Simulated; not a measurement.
# ZnO (P6_3mc): Au_Zn, q = +1, part 2 of 2

One charge state (+1) of a substitutional impurity in ZnO (P6_3mc), run in a cell of 72 host atoms with 1 Zn taken out and 1 Au put in.

Plane-wave PAW DFT, r2SCAN; relaxation and single points of a defect supercell at fixed charge in a uniform background.

So far: The starting structure; Relaxing the atoms, r2SCAN.

**2. Relaxing the atoms, r2SCAN (continued)**

Level of this step: plane-wave PAW DFT, r2SCAN; relaxation of all atoms of a defect supercell at fixed charge in a uniform background; PAW set soft_1.

Relaxation path:

```tsv
step	energy less that of the first step (eV)	largest force component (eV/Å)
1	0.0000	3.0940
2	-1.8179	0.8953
3	-2.3712	0.6025
4	-2.5841	0.6377
5	-2.7429	0.5389
6	-2.8396	0.3821
7	-2.8972	0.1585
8	-2.8991	0.1011
9	-2.9009	0.0302
10	-2.9013	0.0077
```

The atoms that moved most (Å, from the sites as typed, ahead of the random displacement, the mean shift of all atoms taken out):

```tsv
atom	dx	dy	dz	length
Au38	-0.480	0.281	-0.317	0.641
O43	0.166	0.276	0.013	0.323
O11	-0.154	-0.275	0.016	0.316
Zn70	0.200	0.056	0.090	0.226
Zn6	0.052	-0.195	0.090	0.221
O19	0.118	-0.067	0.000	0.135
Zn22	0.104	-0.058	0.003	0.119
Zn14	-0.086	-0.056	0.039	0.110
```

The largest force component ends at 0.0077 eV/Å, within the tolerance of 0.02 eV/Å. The energy fell by 2.90 eV, counted from the randomly displaced start.

Neighbours of Au38 at the end:

```tsv
atom	distance (Å)
O43	1.994
O11	1.994
O40	2.304
O35	2.382
Zn46	2.876
Zn14	2.883
Zn41	2.910
Zn9	2.917
O36	2.922
```

**3. Single point on the relaxed structure**

The relaxed structure is kept and the sampling changed to a 2×2×2 shifted mesh. This run also reports how far each state near the gap is spread.

The sampling is now a 2×2×2 shifted mesh.

qp1.point/input.yaml reads:

```yaml
crystal:
  checkpoint: "../qp1.relax.run"
  host: checkpoint
total_charge: 1
basis:
  ecutwfc: 500
  xc_grid: 2
hamiltonian:
  xc: r2scan
  pseudopotentials: { kind: paw, paw: { folder: soft_1 } }
kpoints:
  mp_grid: { grid: [2, 2, 2], shift: [0.5, 0.5, 0.5] }
scf:
  occupations: { method: fermi_dirac, width: 0.01 }
  max_iter: 100
output:
  forces: true
  eigenvalues: true
  charged_corrections:
    epsilon: [5.3, 5.3, 5.34]
    static_epsilon: [10.07, 10.07, 10.93]
    defect_position: [0.444444, 0.555556, 0.500209]
  eigenstates: { localisation: true }
  populations: true
  band_densities: [{ bands: [v1, v1] }, { bands: [c1, c1] }]
  write_density: true
  write_potential: true
  volumetric_format: npy
  elf: true
checkpoint:
  read: "../qp1.relax.run"
  write: "../qp1.point.run"
  compress: false
  write_wavefunctions: false
  write_every: 100000
```

On the command line:

```sh
dft run input.yaml --threads 4 --pin off --max-ram 15073MiB --backend cpu --events-out ev --progress --plain --runs-dir out
```

Numbers of over 12 decimals in the logs are rounded to 6 here.

The log of the run:

```text
[...]
crystal.checkpoint: the structure is that of <dir>, a `relax` run, at its step 10: its result, under r2scan at a charge of 1 e; 72 atoms read, 0 with a starting moment; crystal.structure_sha256 for this input is
[...]
Crystal: 72 atoms, lattice volume = 850.248 Å³
Basis set: ecut = 500 eV, 21561 PW (Γ), exchange–correlation on 144×144×160 points (8 copies of the dense FFT grid, shifted against one another)
Bands: 399, of which v1, the nominal top of the filled ones, is band 327 counted from 1 (326 counted from 0)
Symmetry: 1 space group operations
[...]
k-points: 4 of 8 (time reversal used)
[...]
Stability of the state it starts from, as read at its close in the unpolarized treatment: not read negative (Ritz values of 1 − χ₀K, real part plus size of imaginary part, from 1.1 to 1.4, by its mixing steps under no symmetry)
[...]
SCF iter   8: F=-150059.188309 eV  HF=-150059.188309 eV  |F-HF|=1.37e-9  |Δ(HF+E_count)|=   1.06e-7  Δρ=3.42e-6  dr2=8.13e-8  dr2_τ=5.41e-9  ethr=1.53e-11  ⟨swp⟩=8.5  Hψ=11682  notcnv=0
SCF 1 converged in 8 iterations: F = -150059.188309 eV  dr2 = 8.13e-8
[...]
SCF converged after 8 iterations
Free energy (F): -150059.188309 eV
[...]
Internal energy: -150059.188300 eV  (E = F + TS)
E sigma→0 (E₀):  -150059.188304 eV
Entropy (-TS):   -0.000009 eV (-0.000 meV/atom)
Fermi energy:    7.207163 eV
[...]
--- Forces (eV/Å), atoms counted from 1 ---
  atom   1  Zn    -0.00287769     0.00797258     0.01255071
  atom   2  Zn     0.01087731    -0.00643593     0.00529895
  [... 8 atoms left out ...]
  atom  11  O      0.03750106     0.12717733    -0.04606898
  [... 1 atom left out ...]
  atom  13  Zn    -0.00755179     0.00436776     0.00395768
  [... 16 atoms left out ...]
  atom  30  Zn     0.01029670    -0.00005190     0.00845097
  [... 4 atoms left out ...]
  atom  35  O      0.02058671    -0.00488264    -0.01182249
  atom  36  O     -0.00551801    -0.00109492    -0.01431185
  atom  37  Zn    -0.00501831     0.00106366     0.00396065
  atom  38  Au     0.00147915    -0.01900920     0.02100213
  [... 1 atom left out ...]
  atom  40  O     -0.00599057    -0.01012024     0.00321342
  [... 2 atoms left out ...]
  atom  43  O     -0.09166906    -0.10015828    -0.03264026
  [... 18 atoms left out ...]
  atom  62  Zn     0.00252916    -0.01235870     0.01128378
  [... 10 atoms left out ...]
  max |Σ_I F_I| component: 1.02e-2 eV/Å
[...]
F Makov-Payne    = n/a  (the rows are of the electrons' constant alone; dft place-levels tells what screens the charge)
[...]
--- Band table (eV) ---
[...]
[... further k-points left out ...]
--- Löwdin populations: 72 sites ---
  site symbol       q [e]
     0     Zn     10.5114
     1     Zn     10.5128
  [... 8 atoms left out ...]
    10      O      7.1019
  [... 1 atom left out ...]
    12     Zn     10.5093
  [... 16 atoms left out ...]
    29     Zn     10.5062
  [... 4 atoms left out ...]
    34      O      7.1772
    35      O      7.2623
    36     Zn     10.5085
    37     Au     17.9414
  [... 1 atom left out ...]
    39      O      7.1488
  [... 2 atoms left out ...]
    42      O      7.1016
  [... 18 atoms left out ...]
    61     Zn     10.5062
  [... 10 atoms left out ...]
  spilling = 0.008938 (of n_electrons = 654.000000)
--- Band densities, each state counted as filled ---
  window                                       electrons  max residual (eV)  cut levels
  bands: [v1, v1]                               2.000000             1.9e-9           0
  bands: [c1, c1]                               2.000000             7.7e-5           0
```

Run time: 3.6 min. Hardware: 4 threads of Arm Neoverse V1, shared host; peak memory 7.5 GiB.

In the SCF lines HF is the Harris–Foulkes energy and dr2 the Hartree energy of the density residual, in eV; the loop may stop once dr2 is under the threshold and the program's other checks hold. Hψ counts applications of the Hamiltonian.

Under r2SCAN at a 2×2×2 shifted mesh the largest force component on this structure is 0.13 eV/Å, so it isn't at rest in these settings.

From eigenstates.tsv, first k-point; energies on the run's zero. The participation number counts the atoms that a state is spread over, of 72; bands count from 0.

```tsv
spin	band	energy (eV)	occupation	participation	largest share on	share
both	321	6.702	2.00	55.6	O63	0.04
both	322	6.730	2.00	56.0	O47	0.04
both	323	6.743	2.00	55.6	O20	0.04
both	324	6.786	2.00	33.1	Au38	0.08
both	325	6.901	2.00	56.7	O8	0.03
both	326	6.950	2.00	55.5	O55	0.04
both	327	7.351	0.00	7.3	Au38	0.32
both	328	9.828	0.00	69.6	Au38	0.03
both	329	10.628	0.00	58.7	Zn46	0.03
both	330	10.676	0.00	59.2	Au38	0.02
both	331	10.936	0.00	65.8	Au38	0.03
```

Under r2SCAN at the first k-point of a 2×2×2 shifted mesh, the highest filled state is spread over 56 of 72 atoms, and the lowest empty one, 0.40 eV above it, is spread over 7 of 72 atoms.

Löwdin populations of the atoms near the centre, and their excess over far atoms of the same element, which can also hold differences between inequivalent host sites (the log counts sites from 0):

```tsv
atom	distance from the centre (Å)	electrons	excess
Au38	0.64	17.941	-
O35	1.93	7.177	-0.130
O40	1.94	7.149	-0.159
O11	2.23	7.102	-0.206
O43	2.24	7.102	-0.206
Zn37	3.12	10.509	-0.005
Zn30	3.17	10.506	-0.007
Zn62	3.17	10.506	-0.007
```

Smooth density of the highest filled band in the ac plane at fractional y = 0.556, through the centre, with atoms of Zn and O and Au within 0.45 Å of it.

Ten steps, logarithmic in the rise over the least value, from '_' (0.00 × 1e-2 Å⁻³) to '@' (6.56 × 1e-2 Å⁻³), each cell a mean:
```
..--##%%++..::----..::**##==..::--::..--##%%++..------
::________..------::________..::----::________..--==--
..__________..::::..__________..::::..________..::::::
______________________________________________________
______________________....________________________..__
__::::......__......--==--::__........::::..::........
::++******--..____::++##**==::______::++####**--..____
::++##%%##==..____--**%%%%##--______--**%%%%##==..____
..------==::______..--****++::______..--======::______
______________________..::..__________________________
__..----..________..----..____________..::--::________
__--####--______..--****--::________..==%%%%++..__..__
__::++++::______==####**--::....::::..--####--..::::..
..______________--****::______::----..__..____..::--::
________________..--==::______..::::..__________......
__________________......______________________________
______________________________________________________
__..::......________....::::..__......::::............
..==****++--..____..--++**++--______::==****++--..____
::++##%%##==..____::==****++--______::++%%%%##==..____
..::::::--::______..::--....________..::----==::______
______________________________________________________
__::----::..________..::--::..________::----::..______
..++@@@@##::......__--%%@@**::........++@@@@**::......
```
Columns run along a (9.7 Å), rows up along c (10.4 Å). Atoms in or near the plane, at fractional coordinates: Zn at (0.11, 0.00), O at (0.11, 0.19), Zn at (0.10, 0.50), O at (0.11, 0.69), Zn at (0.44, 0.00), O at (0.44, 0.19), Au at (0.41, 0.47), O at (0.44, 0.69), Zn at (0.78, 0.00), O at (0.78, 0.19), Zn at (0.77, 0.50), O at (0.78, 0.69).

Smooth density of the lowest empty band in the ac plane at fractional y = 0.556, through the centre, with atoms of Zn and O and Au within 0.45 Å of it.

Ten steps, logarithmic in the rise over the least value, from '_' (0.00 Å⁻³) to '@' (0.52 Å⁻³), each cell a mean:
```
______________________::--______________....__________
______________________________________________________
______________________________________________________
________________________..____________________________
____________________..::::::..________________________
____________________::++++==::..______________________
____::..____________::##%%**::__________......________
____..::..________..++%%%%==__________..::....________
____....__________..++%%##==..________________________
____________________..::::..__________________________
____....______..::::==++==::__________________________
__::====::__..::::++**####==__________..====..________
__..--::____..::--%%@@####==__....______::--..________
____________..::::++****##==__::::____________________
____________..::--++****++--__________________________
______________..::--====--..__________________________
________________........______________________________
____________________::==--..__________________________
____..____________..==##**::__________..::::__________
______..____________::==**==..________..::::::________
______________________--====::____________....________
______________________........________________________
______________________....____________________________
______..______________----..____________..::__________
```
Columns run along a (9.7 Å), rows up along c (10.4 Å). Atoms in or near the plane, at fractional coordinates: Zn at (0.11, 0.00), O at (0.11, 0.19), Zn at (0.10, 0.50), O at (0.11, 0.69), Zn at (0.44, 0.00), O at (0.44, 0.19), Au at (0.41, 0.47), O at (0.44, 0.69), Zn at (0.78, 0.00), O at (0.78, 0.19), Zn at (0.77, 0.50), O at (0.78, 0.69).

Valence density in the ac plane at fractional y = 0.556, through the centre, with atoms of Zn and O and Au within 0.45 Å of it. It is the smooth field of the valence electrons, not physical close to the nuclei.

Ten steps, logarithmic in the rise over the least value, from '0' (0 e/Å³) to '9' (27 e/Å³), each cell a mean:
```
137852111137852111147852111
112321111112321111113321111
000000010000000111000000011
000000000000000000000000000
000000000000000010000000000
123321111112221111123321111
135652111245542111135642111
146652100246652100146752100
124431000134531000124531000
012210000012210000012210000
135631001233210000125531000
159952012566521000159962100
147841113677631111148852111
112210013566521111113321111
000000001233210111000000010
000000000011000000000000000
000000000001100000000000000
113321111123321111112321111
135652111136652111135642111
146752100146652100146752100
124431000124431000124531000
012210000012210000012210000
025531000025531000024531000
149962100149962100148962100
```
Columns run along a (9.7 Å), rows up along c (10.4 Å). Atoms in or near the plane, at fractional coordinates: Zn at (0.11, 0.00), O at (0.11, 0.19), Zn at (0.10, 0.50), O at (0.11, 0.69), Zn at (0.44, 0.00), O at (0.44, 0.19), Au at (0.41, 0.47), O at (0.44, 0.69), Zn at (0.78, 0.00), O at (0.78, 0.19), Zn at (0.77, 0.50), O at (0.78, 0.69).

From the caveats of place-levels on the r2SCAN run of this state at a 2×2×2 shifted mesh, each cut to its opening words:

- charge +1: a band-filling correction moves a carrier to the host's band edge, which changes its energy by -0.005 eV
- charge +1: its displacements don't fall off away from the defect: farther atoms stand 0.027 Å off the host's places

**4. Outcome**

| Property | Result |
| --- | --- |
| charge | +1 |
| total moment | none, the run has no spin polarisation |
| energy gained in the first finished relaxation of this state as set up | 2.90 eV, from the randomly displaced start |
| largest displacement from the ideal sites | 0.64 Å |
| neighbours of Au38 | O 1.99, O 1.99, O 2.30, O 2.38, Zn 2.88, Zn 2.88, Zn 2.91, Zn 2.92, O 2.92 Å |
| move of Au38 off its site | 0.64 Å |
| highest filled state at the first k-point | spread over 56 of 72 atoms |
| lowest empty state at the first k-point | 0.40 eV above it, spread over 7 of 72 atoms |

In words: At charge +1 the cell relaxes by 2.90 eV from its start (a figure that depends in part on that start) in its first finished relaxation; after the last one (r2SCAN) atoms stand up to 0.64 Å from the ideal sites; at the first k-point the highest filled state is spread over 56 of 72 atoms and the lowest empty one lies 0.40 eV above it. place-levels (r2SCAN) holds charge +1 at 0 μB (lowest) and 2 μB (0.06 eV over the lowest), and puts (+1/0) at -0.05 eV (with band filling) above the valence top, with a gap of 1.23 eV. The energy fell by 2.901 eV from the randomly displaced start; against the sites as typed, Au38 ends farthest off, by 0.64 Å, once the mean shift is taken out. Au38 ends 0.64 Å from where it was put, so the defect's name tells the start alone. Against a neutral run at the same places, place-levels reads the difference in charge as narrow (1.09 Å where it is widest against the cell, wide from 1.46 Å); the carrier so read can be that of either run. Under r2SCAN at a 2×2×2 shifted mesh, the place-levels run that reads this state adds a band-filling term of -0.01 eV, which it does where it finds carriers beyond a band edge of the host. What this leaves open: r2SCAN makes the gap too small and tends to spread out bound carriers; spin–orbit coupling, which can matter with heavy atoms, is left out; force components of up to 0.13 eV/Å remain in a run at the final settings.

[Logs are printed without paths, hosts, clocks, repeated set-up lines and the standing remarks that a program may print on its own settings, such as how far it seeks lower states.]

[Hosts, paths, dates, database ids (printed as entryN), source tags and the programs' standing remarks are cut or masked in the printed files.]

[A defect's name tells the site on which it was built; relaxed atoms can leave that site.]

[For some hosts the program warned that the k-mesh of the response run may be too coarse for force constants and the static dielectric constant; such warnings are not shown here.]
